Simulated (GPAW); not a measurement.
## A GW run on NbInO4 (P2/c) in GPAW, with inputs changed

Aim: change inputs of a GW run on NbInO4 (P2/c) and see what moves.

Main program and level: GPAW 26.7.0; LDA and many-body steps on it, plane waves.

**1. Set-up**

Symmetry: P2/c, No. 13, monoclinic system. The conventional cell has a = 4.835 Å, b = 5.771 Å, c = 5.144 Å, α = 90.00°, β = 91.13°, γ = 90.00°. Nearest to Nb lie 6 O at 1.88 to 2.15 Å. Nearest to In lie 6 O at 2.10 to 2.23 Å. Nearest to O lie 1 Nb at 1.88 Å and 2 In at 2.15 to 2.23 Å. O has 2 Nb at 1.98 to 2.15 Å and 1 In at 2.10 Å nearest. Farther neighbours and most contacts between anions are not listed.

Structure file:

```xyz
12
Lattice="4.8355 0.0000 0.0000 0.0000 5.7709 0.0000 -0.1014 0.0000 5.1430" Properties=species:S:1:pos:R:3 pbc="T T T"
Nb   -0.0254    1.0266    1.2857
Nb   -0.0761    4.7443    3.8572
In    2.3924    3.9386    1.2857
In    2.3417    1.8323    3.8572
O     1.1658    3.5664    4.6338
O     3.5175    3.5664    3.0807
O     3.5682    2.2045    0.5092
O     1.2166    2.2045    2.0623
O     1.0049    5.1823    2.2526
O     3.7799    5.1823    0.3189
O     3.7292    0.5886    2.8904
O     0.9541    0.5886    4.8241
```

The cell and positions come from the Crystallography Open Database and are kept as given unless a step says otherwise.

**2. Base**

This step: GPAW 26.7.0; G0W0 on LDA, plane waves, PAW.

Now the one-shot GW correction: screening in the RPA, then the self-energy of the levels asked for.

run.py

```python
import json
import numpy as np
from gpaw.mpi import world
from gpaw.response.g0w0 import G0W0

gw = G0W0('full.gpw',
    filename='gw',
    kpts=[0, 3, 6, 9],
    bands=(48, 52),
    ecut=50,
    nbands=115,
    integrate_gamma='WS',
    mpa={'npoles': 4, 'wrange': [0, 40], 'varpi': 20.0, 'eta0': 0.01, 'eta_rest': 1.0, 'alpha': 1})
gw.calculate()
res = {mode: {k: v for k, v in r.items() if k != 'sigma_eskwn'}
       for mode, r in gw.all_results.items()}

if world.rank == 0:
    with open('result.json', 'w') as f:
        json.dump(res, f, default=lambda x: x.tolist())
```

Command:

```
mpirun -n 4 gpaw python run.py
```

Numbers of over 12 decimals in the logs are rounded to 6 here.

Output:

```text
Using integrator: PointIntegrator
FrequencyGridDescriptor(from 0.000+0.010j to 40.000+20.000j eV, 8 points)
Nonperiodic BCs:  [False False False]
Using integrator: PointIntegrator
FrequencyGridDescriptor(from 0.000+0.010j to 40.000+20.000j eV, 8 points)
Nonperiodic BCs:  [False False False]
  ___  _ _ _
 |   || | | |
 | | || | | |
 |__ ||_____|
 |___|

BZ k-points: Symmetries present (total): 2

  [... matrices ...]
32 k-points: 4 x 2 x 4 Monkhorst-Pack grid + [1/8,1/4,1/8]
20 k-points in the irreducible part of the Brillouin zone
       k-points in crystal coordinates                weights
   0:     0.00000000    0.00000000    0.00000000          1/32
   1:     0.00000000    0.00000000    0.25000000          2/32
   2:     0.00000000    0.00000000    0.50000000          1/32
   3:     0.00000000    0.50000000    0.00000000          1/32
   4:     0.00000000    0.50000000    0.25000000          2/32
   5:     0.00000000    0.50000000    0.50000000          1/32
   6:     0.25000000    0.00000000   -0.25000000          2/32
   7:     0.25000000    0.00000000    0.00000000          2/32
   8:     0.25000000    0.00000000    0.25000000          2/32
   9:     0.25000000    0.00000000    0.50000000          2/32
          ...
  19:     0.50000000    0.50000000    0.50000000          1/32

Distributing spins, k-points and bands (1 x 4 x 4) over 4 processes
Number of blocks: 1

Quasi particle states:
k-points (IBZ indices): [0, 3, 6, 9]
Band range: (48, 52)
  [... matrices ...]
Computational parameters:
Plane wave cut-off: 50 eV
Number of bands: 115
Coulomb cutoff: None
Broadening: 0.1 eV

fxc modes: GW
Kernel: RPA
Using multipole approximation:
  Number of poles: 4
  Energy range: Re(E[-1]) = 1.470 Hartree
  Imaginary range: Im(E[-1]) = 0.735 Hartree
  Imaginary shift: Im(E[1]) = 0.037 Hartree
  Imaginary Origin shift: Im(E[0])= 0.000 Hartree
Summing all q:

Calculating screened Coulomb potential
No Coulomb truncation
FrequencyGridDescriptor(from 0.000+0.010j to 40.000+20.000j eV, 8 points)
Removing empty qpoint cache files...

Calculating chi0 body with:
    Ground state adapter containing:
    Number of spins: 1
    Number of kpoints: 32
    Number of irreducible kpoints: 20
    Number of completely occupied states: 50
    Number of partially occupied states: 50
    Occupied states memory: 22.430419921875 M / cpu

    Linear response parametrization:
    q_c: [0.0, 0.0, 0.0]
    Number of frequency points: 8
    Planewave cutoff: 50.0
    Number of bands: 115
    Number of planewaves: 119
    Broadening (eta): 1e-06
    comm.size: 4
    kncomm.size: 4
    blockcomm.size: 1

    Memory estimate of potentially large arrays:
        chi0_wGG: 1.728638 M / cpu
Integrating chi0 body.

Symmetries of q_c:
    Direct symmetries (Uq -> q): 2
    Indirect symmetries (TUq -> q): 0
In total 2 allowed symmetries.

  [... matrices ...]
20 groups of equivalent kpoints. 37.5% reduction.

Integral kind: response function
Integrating chi0 head and wings.

Symmetries of q_c:
    Direct symmetries (Uq -> q): 2
    Indirect symmetries (TUq -> q): 0
In total 2 allowed symmetries.

  [... matrices ...]
20 groups of equivalent kpoints. 37.5% reduction.

Integral kind: response function wings

Calculating chi0 body with:
    Ground state adapter containing:
    Number of spins: 1
    Number of kpoints: 32
    Number of irreducible kpoints: 20
    Number of completely occupied states: 50
    Number of partially occupied states: 50
    Occupied states memory: 22.430419921875 M / cpu

    Linear response parametrization:
[... the further q-points ...]

Results:
f:      Occupation numbers
eps:     KS-eigenvalues [eV]
vxc:     KS vxc [eV]
exx:     Exact exchange [eV]
sigma:   Self-energies [eV]
dsigma:  Self-energy derivatives
Z:       Renormalization factors
qp:      QP-energies [eV]

k-point 0 (0): (0.000, 0.000, 0.000)                GW
band       f     eps     vxc     exx   sigma  dsigma       Z      qp
                                                                   GW
  48   1.000   4.957 -20.875 -25.784   5.068  -0.346   0.743   5.074
  49   1.000   4.994 -20.841 -25.920   5.188  -0.352   0.739   5.075
  50   0.000   8.619 -19.519 -13.612  -3.181  -0.271   0.787  10.764
  51   0.000   9.060 -19.432 -13.800  -3.088  -0.266   0.790  11.070

k-point 1 (3): (0.000, 0.500, 0.000)                GW
band       f     eps     vxc     exx   sigma  dsigma       Z      qp
                                                                   GW
  48   1.000   4.768 -20.573 -25.540   5.085  -0.356   0.738   4.854
  49   1.000   5.079 -21.656 -26.410   4.934  -0.334   0.749   5.214
[...]
k-point 2 (6): (0.250, 0.000, -0.250)                GW
band       f     eps     vxc     exx   sigma  dsigma       Z      qp
                                                                   GW
[...]
k-point 3 (9): (0.250, 0.000, 0.500)                GW
band       f     eps     vxc     exx   sigma  dsigma       Z      qp
                                                                   GW
[...]
49   1.000   4.954 -20.900 -25.824   5.063  -0.348   0.742   5.057
  50   0.000   8.371 -19.266 -13.288  -3.272  -0.261   0.793  10.517
  51   0.000   9.012 -20.151 -13.928  -3.439  -0.278   0.783  11.190
```

Run time: 4.9 min. Hardware: 4 MPI ranks of Arm Neoverse V1, shared host; peak memory 2.6 GiB; 20 min of CPU time.

Numbers from this step:

* G0W0 gap on the mesh: 5.263 eV
* least direct G0W0 gap on the computed points: 5.454 eV
* Z at the valence top: 0.7448
* Z at the conduction bottom: 0.7933
* starting gap on the mesh: 3.239 eV
* k of the valence top: 0.25, 0, -0.25
* k of the conduction bottom: 0.25, 0, 0.5

The gap on the mesh goes from 3.24 eV to 5.26 eV, a correction of +2.02 eV.

**3. Number of poles**

Edit run.py of step 2 so:

```diff
@@ -12,3 +12,3 @@
     integrate_gamma='WS',
-    mpa={'npoles': 4, 'wrange': [0, 40], 'varpi': 20.0, 'eta0': 0.01, 'eta_rest': 1.0, 'alpha': 1})
+    mpa={'npoles': 6, 'wrange': [0, 30], 'varpi': 20.0, 'eta0': 0.01, 'eta_rest': 1.0, 'alpha': 1})
 gw.calculate()
```

Command:

```
mpirun -n 4 gpaw python run.py
```

Output:

```text
Using integrator: PointIntegrator
FrequencyGridDescriptor(from 0.000+0.010j to 30.000+20.000j eV, 12 points)
Nonperiodic BCs:  [False False False]
Using integrator: PointIntegrator
FrequencyGridDescriptor(from 0.000+0.010j to 30.000+20.000j eV, 12 points)
Nonperiodic BCs:  [False False False]
  ___  _ _ _
 |   || | | |
 | | || | | |
 |__ ||_____|
 |___|

BZ k-points: Symmetries present (total): 2

  [... matrices ...]
32 k-points: 4 x 2 x 4 Monkhorst-Pack grid + [1/8,1/4,1/8]
20 k-points in the irreducible part of the Brillouin zone
       k-points in crystal coordinates                weights
   0:     0.00000000    0.00000000    0.00000000          1/32
   1:     0.00000000    0.00000000    0.25000000          2/32
   2:     0.00000000    0.00000000    0.50000000          1/32
[...]
9:     0.25000000    0.00000000    0.50000000          2/32
          ...
  19:     0.50000000    0.50000000    0.50000000          1/32

Distributing spins, k-points and bands (1 x 4 x 4) over 4 processes
Number of blocks: 1

Quasi particle states:
k-points (IBZ indices): [0, 3, 6, 9]
Band range: (48, 52)
  [... matrices ...]
Computational parameters:
Plane wave cut-off: 50 eV
Number of bands: 115
Coulomb cutoff: None
Broadening: 0.1 eV

fxc modes: GW
Kernel: RPA
Using multipole approximation:
  Number of poles: 6
  Energy range: Re(E[-1]) = 1.102 Hartree
  Imaginary range: Im(E[-1]) = 0.735 Hartree
  Imaginary shift: Im(E[1]) = 0.037 Hartree
  Imaginary Origin shift: Im(E[0])= 0.000 Hartree
Summing all q:

Calculating screened Coulomb potential
No Coulomb truncation
FrequencyGridDescriptor(from 0.000+0.010j to 30.000+20.000j eV, 12 points)
Removing empty qpoint cache files...

Calculating chi0 body with:
    Ground state adapter containing:
    Number of spins: 1
[...]
20 groups of equivalent kpoints. 37.5% reduction.

Integral kind: response function
Integrating chi0 head and wings.

Symmetries of q_c:
    Direct symmetries (Uq -> q): 2
    Indirect symmetries (TUq -> q): 0
In total 2 allowed symmetries.

  [... matrices ...]
20 groups of equivalent kpoints. 37.5% reduction.

Integral kind: response function wings

Calculating chi0 body with:
    Ground state adapter containing:
    Number of spins: 1
    Number of kpoints: 32
    Number of irreducible kpoints: 20
    Number of completely occupied states: 50
    Number of partially occupied states: 50
    Occupied states memory: 22.430419921875 M / cpu

    Linear response parametrization:
[... the further q-points ...]

Results:
f:      Occupation numbers
eps:     KS-eigenvalues [eV]
vxc:     KS vxc [eV]
exx:     Exact exchange [eV]
sigma:   Self-energies [eV]
dsigma:  Self-energy derivatives
Z:       Renormalization factors
qp:      QP-energies [eV]

k-point 0 (0): (0.000, 0.000, 0.000)                GW
band       f     eps     vxc     exx   sigma  dsigma       Z      qp
                                                                   GW
  48   1.000   4.957 -20.875 -25.784   5.074  -0.350   0.741   5.079
  49   1.000   4.994 -20.841 -25.920   5.191  -0.354   0.738   5.076
  50   0.000   8.619 -19.519 -13.612  -3.189  -0.267   0.789  10.764
[...]
k-point 1 (3): (0.000, 0.500, 0.000)                GW
band       f     eps     vxc     exx   sigma  dsigma       Z      qp
                                                                   GW
[...]
k-point 2 (6): (0.250, 0.000, -0.250)                GW
band       f     eps     vxc     exx   sigma  dsigma       Z      qp
                                                                   GW
[...]
k-point 3 (9): (0.250, 0.000, 0.500)                GW
band       f     eps     vxc     exx   sigma  dsigma       Z      qp
                                                                   GW
[...]
50   0.000   8.371 -19.266 -13.288  -3.282  -0.257   0.795  10.515
  51   0.000   9.012 -20.151 -13.928  -3.446  -0.274   0.785  11.192
```

Run time: 5.1 min. Hardware: 4 MPI ranks; peak memory 2.6 GiB; 21 min of CPU time.

Numbers from this step:

| Property | Result |
| --- | --- |
| G0W0 gap on the mesh | 5.258 eV |
| least direct G0W0 gap on the computed points | 5.447 eV |
| Z at the valence top | 0.7435 |
| Z at the conduction bottom | 0.7954 |
| starting gap on the mesh | 3.239 eV |
| k of the valence top | 0.25, 0, -0.25 |
| k of the conduction bottom | 0.25, 0, 0.5 |

Against G0W0 in GPAW (4×2×4 mesh, 115 bands, screening to 50 eV, multipole), the gap moves by −0.005 eV.

**4. Side by side**

Times are wall times on 4 MPI ranks of Arm Neoverse V1, shared host, good to a factor of about two.

| run | mesh | bands | screening cutoff (eV) | DFT gap (eV) | gap on the mesh (eV) | direct (eV) | time |
| --- | --- | --- | --- | --- | --- | --- | --- |
| base | 4×2×4 | 115 | 50 | 3.239 | 5.263 | 5.454 | 4.9 min |
| number of poles | 4×2×4 | 115 | 50 | 3.239 | 5.258 | 5.447 | 5.1 min |

**5. Outcome**

* base: 5.263 eV
* number of poles: 5.258 eV
* known limits: not at the basis limit; no spin-orbit coupling; coarse k mesh

What this shows: Number of poles: −0.005 eV against base. Bands and cutoff are finite, so the gap is not at the basis limit. The miss can reach some tenths of an eV and take either sign; the mesh is an error of its own. These stock PAW sets were not made for GW. The 4×2×4 mesh is coarse for this cell, which bears on the long-range parts of exchange and screening. The many-body steps are scalar-relativistic: spin-orbit coupling is not in them.

[Paths, hosts, dates, memory and timing lines, banners, echoed tables and standing remarks are left out of the program output.]

[Logs are printed without paths, hosts, clocks, repeated set-up lines and the standing remarks that a program may print on its own settings, such as how far it seeks lower states.]

[Runs of the session that timed out or met a known fault of the program may be left out.]

[Hosts, paths, dates, database ids (printed as entryN), source tags and the programs' standing remarks are cut or masked in the printed files.]
